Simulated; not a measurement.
**MgCl2 (model structure): convergence and level of theory in optics**

Settings are changed, step by step, from a base run on MgCl2 (model structure). The cell was made here by substitution or stacking, whether or not such a phase is known.

Main program and level: unnamed code; DFT, PBE, plane-wave PAW, default files, scalar-relativistic, independent-particle optical response without local fields.

## Step 1: Starting point

The cell holds 3 atoms: 2 Cl and 1 Mg. Cell: a = 4.045 Å, b = 4.045 Å, c = 29.505 Å, α = 90.0°, β = 90.0°, γ = 90.0°. All Cd replaced by Mg in a single layer of CdCl2. Vacuum lies along c. The height across the vacuum is the one that the program set for its solve, not the one typed.

## Step 2: Relaxation

The structure was built or cut out here, so it is relaxed before any spectrum is computed.

This step: DFT, PBE, plane-wave PAW, default files, scalar-relativistic, relaxation.

The input, input.yaml:

```yaml
crystal:
  lattice:
    - [4.04544321, 0.0, 0.0]
    - [0.0, 4.04544321, 0.0]
    - [0.0, 0.0, 18.87485745]
  atoms:
    - { symbol: Cl, position: [0.5, 0.0, 0.42443512] }
    - { symbol: Cl, position: [0.0, 0.5, 0.57556488] }
    - { symbol: Mg, position: [0.0, 0.0, 0.5] }
  periodic: [true, true, false]
kpoints:
  mp_grid: { grid: [7, 7, 1] }
scf:
  occupations: { method: fermi_dirac, width: 0.05 }
hamiltonian:
  xc: pbe
  pseudopotentials: { kind: paw }
output:
  forces: true
  stress: true
relax:
  f_tol: 0.02
  max_steps: 50
  cell: {}
```

Launch:

```
dft run input.yaml --threads 4 --pin off --max-ram 8192MiB --backend cpu --events-out ev --progress --plain --runs-dir out
```

Numbers of over 12 decimals in the logs are rounded to 6 here.

Log:

```text
[...]
--- Relaxed structure (5 steps of the walk, 5 accepted, 1 SCFs on fresh bases) ---
  F+E_penalty+E_count = -4088.16075133 eV   max|allowed force component| = 6.913e-3 eV/Å   (the final SCF, on the basis selected at the relaxed cell)
  cell:  # Å, volume = 448.4810 Å³
    - [3.898732, 0, 0]
    - [0, 3.898732, 0.0]
    - [0, 0.0, 29.505105]
  atoms:
    - { symbol: Cl, position: [0.500000, 0, 0.274171] }
    - { symbol: Cl, position: [0, 0.500000, 0.365544] }
    - { symbol: Mg, position: [0, 0, 0.319857] }
[key lines of the parts left out:]
SCF converged after 5 iterations
Free energy (F): -4088.160751 eV
Fermi energy:    -5.347454 eV
P = ½ c Tr σ = 0.0326 N/m
```

Wall time 6.9 s (4 threads of Intel Xeon 6975P-C (Granite Rapids), shared host); peak memory 0.69 GiB.

With the open boundary the program solves in a cell lengthened to 29.5 Å along the normal; volumes below are of that cell.

Relaxation path:

| step | energy less that of the first step (eV) | largest force component (eV/Å) | volume (Å³) |
| --- | --- | --- | --- |
| 1 | 0.0000 | 0.6754 | 482.87 |
| 2 | -0.1102 | 0.1311 | 476.88 |
| 3 | -0.1209 | 0.0462 | 468.81 |
| 4 | -0.1250 | 0.0590 | 462.19 |
| 5 | -0.1291 | 0.0069 | 448.48 |
| 6* | -0.1291 | 0.0069 | 448.48 |

Relaxation steps marked * repeat the geometry before them on a plane-wave basis chosen anew for their cell, so energy and pressure can jump there.

Forces are held to the 8 operations that the run works with; a distortion that breaks them can't arise in this run.

| cell as run | before | after | change |
| --- | --- | --- | --- |
| a (Å) | 4.045 | 3.899 | -3.6 % |
| b (Å) | 4.045 | 3.899 | -3.6 % |

The atoms that moved most (Å, along periodic axes as changes of fractional coordinates times the final cell, across vacuum about the mean position):

| atom | dx | dy | dz | length |
| --- | --- | --- | --- | --- |
| Cl1 | 0.000 | 0.000 | 0.078 | 0.078 |
| Cl2 | 0.000 | 0.000 | -0.078 | 0.078 |

The relaxed structure:

```
Cl Mg
1.0
     3.89873    0.00000    0.00000
     0.00000    3.89873    0.00000
     0.00000    0.00000   29.50511
Cl Mg
2 1
Direct
  0.50000 0.00000 0.27417
  0.00000 0.50000 0.36554
  0.00000 0.00000 0.31986
```

The relaxation ends with a largest force component of 0.0069 eV/Å.

## Step 3: Spectrum

The spectrum is a sum over vertical transitions between filled and empty bands at the fixed density, so many empty bands are needed.

This step: DFT, PBE, plane-wave PAW, default files, scalar-relativistic, independent-particle optical response without local fields.

The input, input.yaml:

```yaml
crystal:
  lattice:
    - [3.8987323483, 0.0, 0.0]
    - [0.0, 3.8987323483, 0.0]
    - [0.0, 0.0, 17.7]
  atoms:
    - { symbol: Cl, position: [0.5, 0.0, 0.4238429944] }
    - { symbol: Cl, position: [0.0, 0.5, 0.5761570056] }
    - { symbol: Mg, position: [0.0, 0.0, 0.5] }
kpoints:
  mp_grid: { grid: [7, 7, 1] }
scf:
  occupations: { method: fixed }
hamiltonian:
  xc: pbe
  pseudopotentials: { kind: paw }
output:
  optics:
    e_range: [0, 10]
    de: 0.05
    sigma: 0.15
    nscf_kmesh: { grid: [12, 12, 1] }
    bands: { spectra_wanted_up_to: 10 }
```

Log:

```text
[...]
Crystal: 3 atoms, lattice volume = 269.042 Å³
Basis set: ecut = 420 eV, 5291 PW (Γ)
Bands: 16, of which v1, the nominal top of the filled ones, is band 12 counted from 1 (11 counted from 0)
[...]
k-points: 10 of 49
[...]
SCF 1 converged in 9 iterations: F = -4088.160739 eV  dr2 = 7.47e-12
[...]
SCF converged after 9 iterations
Free energy (F): -4088.160739 eV
[...]
Fermi energy:    -5.504158 eV
[...]
(head of the table of spectra)
# eps_inf(xx yy zz) = 1.551595 1.551595 1.531740
# eps_inf_bands = all
# eps_inf_summed_bands(xx yy zz) = 1.505841 1.505841 1.486755
# eps_inf_completed(xx yy zz) = 1.551595 1.551595 1.531740
# k_sum = mesh_cells
# eps2_relative_error = 0.0100
# eps_inf_relative_error = 0.0072
# f_sum_n_eff(xx yy zz) = 10.456209 10.456209 10.540643 of n_electrons = 24.000000
# f_sum_n_eff_momentum_only(xx yy zz) = 13.293647 13.293647 13.452943
# n_bands = 31
# n_bands_set_by = photon_energy
# valid_up_to_ev = 13.965641
# evaluated_top_ev = 90.250000
# all_electron_strengths = true
# band_completion = completed
# lanczos_steps = 10
# wanted_up_to_ev = 10.000000
# change_inside_cells = 0.0018 (estimated)
```

Elapsed: 9 s, on 4 threads; peak memory 0.82 GiB; 33 s of CPU time.

This step gave:

- static polarisability along x: 0.7769 Å
- onset (0.5 % absorbance, or the direct gap if higher): 5.389 eV
- strongest absorbance peak: 9.208 eV
- peak absorbance: 11.23 %
- least direct gap on the mesh: 5.389 eV
- bands summed: 31
- spectra valid up to: 13.97 eV
- program's estimate of the k-sum error in Im epsilon: 1 %
- electrons in the f-sum: 10.46

The absorbance of the free sheet, E ∥ x or y has structure finer than the step of the table below, so its rows give means over 0.5 eV, whole bins alone (the curve runs from 0 to 10 eV). Peaks (eV: height): 8.05: 9.37, 9.20: 11.2.

Absorbance of the free sheet, E ∥ x or y against photon energy; means over each step:

| photon energy (eV) | absorbance of the free sheet, E ∥ x or y (%) |
| --- | --- |
| 4.5 | 0 |
| 5.0 | 0.0114 |
| 5.5 | 0.710 |
| 6.0 | 0.893 |
| 6.5 | 1.51 |
| 7.0 | 2.61 |
| 7.5 | 5.14 |
| 8.0 | 8.97 |
| 8.5 | 7.57 |
| 9.0 | 9.11 |
| 9.5 | 7.58 |

## Step 4: Functional r2SCAN

r2SCAN is a meta-GGA; through the kinetic-energy density it tends to open gaps somewhat over a GGA.

This step: DFT, r2SCAN, plane-wave PAW, default files, scalar-relativistic, independent-particle optical response without local fields.

input.yaml: that of step 3 with these lines changed.

```diff
@@ -14,3 +14,3 @@
 hamiltonian:
-  xc: pbe
+  xc: r2scan
   pseudopotentials: { kind: paw }
```

Log:

```text
[...]
Crystal: 3 atoms, lattice volume = 269.042 Å³
Basis set: ecut = 500 eV, 6777 PW (Γ), exchange–correlation on 120×120×540 points (64 copies of the dense FFT grid, shifted against one another)
Bands: 16, of which v1, the nominal top of the filled ones, is band 12 counted from 1 (11 counted from 0)
[...]
k-points: 10 of 49
[...]
SCF 1 converged in 8 iterations: F = -4099.553038 eV  dr2 = 6.19e-12
[...]
SCF converged after 8 iterations
Free energy (F): -4099.553038 eV
[...]
Fermi energy:    -5.894113 eV
[...]
(head of the table of spectra)
# eps_inf(xx yy zz) = 1.494343 1.494343 1.476397
# eps_inf_bands = all
# eps_inf_summed_bands(xx yy zz) = 1.441252 1.441252 1.421271
# eps_inf_completed(xx yy zz) = 1.494343 1.494343 1.476397
# k_sum = mesh_cells
# eps2_relative_error = 0.0006
# eps_inf_relative_error = 0.0083
# f_sum_n_eff(xx yy zz) = 10.528730 10.528730 10.495852 of n_electrons = 24.000000
# f_sum_n_eff_momentum_only(xx yy zz) = 12.031449 12.031449 12.015084
# n_bands = 29
# n_bands_set_by = photon_energy
# valid_up_to_ev = 14.074200
# evaluated_top_ev = 93.300000
# all_electron_strengths = true
# band_completion = completed
# lanczos_steps = 10
# wanted_up_to_ev = 10.000000
# change_inside_cells = 0.0013 (estimated)
```

Wall time 17 s (4 threads); peak memory 1.2 GiB; 66 s of CPU time.

Read-outs, printed or worked out from the files:

```
static polarisability along x                         : 0.6963 Å
onset (0.5 % absorbance, or the direct gap if higher) : 6.176 eV
strongest absorbance peak                             : 8.972 eV
peak absorbance                                       : 10.34 %
least direct gap on the mesh                          : 6.176 eV
bands summed                                          : 29
spectra valid up to                                   : 14.07 eV
program's estimate of the k-sum error in Im epsilon   : 0.06 %
electrons in the f-sum                                : 10.53
```

The absorbance of the free sheet has structure finer than the step of the table below, so its rows give means over 0.5 eV, whole bins alone (the curve runs from 0 to 10 eV). Peaks (eV: height): base run 8.05: 9.37, 9.20: 11.2; functional r2SCAN 8.95: 10.3.

The runs together. The absorbance of the free sheet by photon energy; means over each step:

| photon energy (eV) | base run (%) | functional r2SCAN (%) |
| --- | --- | --- |
| 4.5 | 0 | 0 |
| 5.0 | 0.0114 | 0 |
| 5.5 | 0.710 | 0 |
| 6.0 | 0.893 | 0.186 |
| 6.5 | 1.51 | 0.934 |
| 7.0 | 2.61 | 0.948 |
| 7.5 | 5.14 | 2.11 |
| 8.0 | 8.97 | 3.65 |
| 8.5 | 7.57 | 7.32 |
| 9.0 | 9.11 | 9.25 |
| 9.5 | 7.58 | 7.52 |

The static polarisability goes from 0.777 to 0.696 Å, the least direct gap goes from 5.39 to 6.18 eV and the onset goes from 5.39 to 6.18 eV, at 1.9 times the base run's time.

## Step 5: Summary of results

| Item | Value |
| --- | --- |
| static polarisability along x | 0.777 Å |
| onset (0.5 % absorbance, or the direct gap if higher) | 5.39 eV |
| strongest absorbance peak | 9.21 eV |
| peak absorbance | 11.2 % |

In words: The static polarisability moves in “functional r2SCAN” (-10 %). In the base run the highest peak of the absorbance is 11.2 % of normally incident light, at 9.21 eV (E ∥ x, up to 10 eV). Excitons and phonon-assisted transitions are missing, and so are local fields; PBE gaps are as a rule too small, which pulls the onset down and the polarisability up. In the base run ε includes the program's bounded estimate of what the bands above those summed add. In the base run the cell is 17.7 Å high, and the in-plane polarisability is (ε − 1) times that height over 4π; a run in another cell uses its own height.

[Logs are printed without paths, hosts, clocks, repeated set-up lines and the standing remarks that a program may print on its own settings, such as how far it seeks lower states.]

[Hosts, paths, dates, database ids (printed as entryN), source tags and the programs' standing remarks are cut or masked in the printed files.]
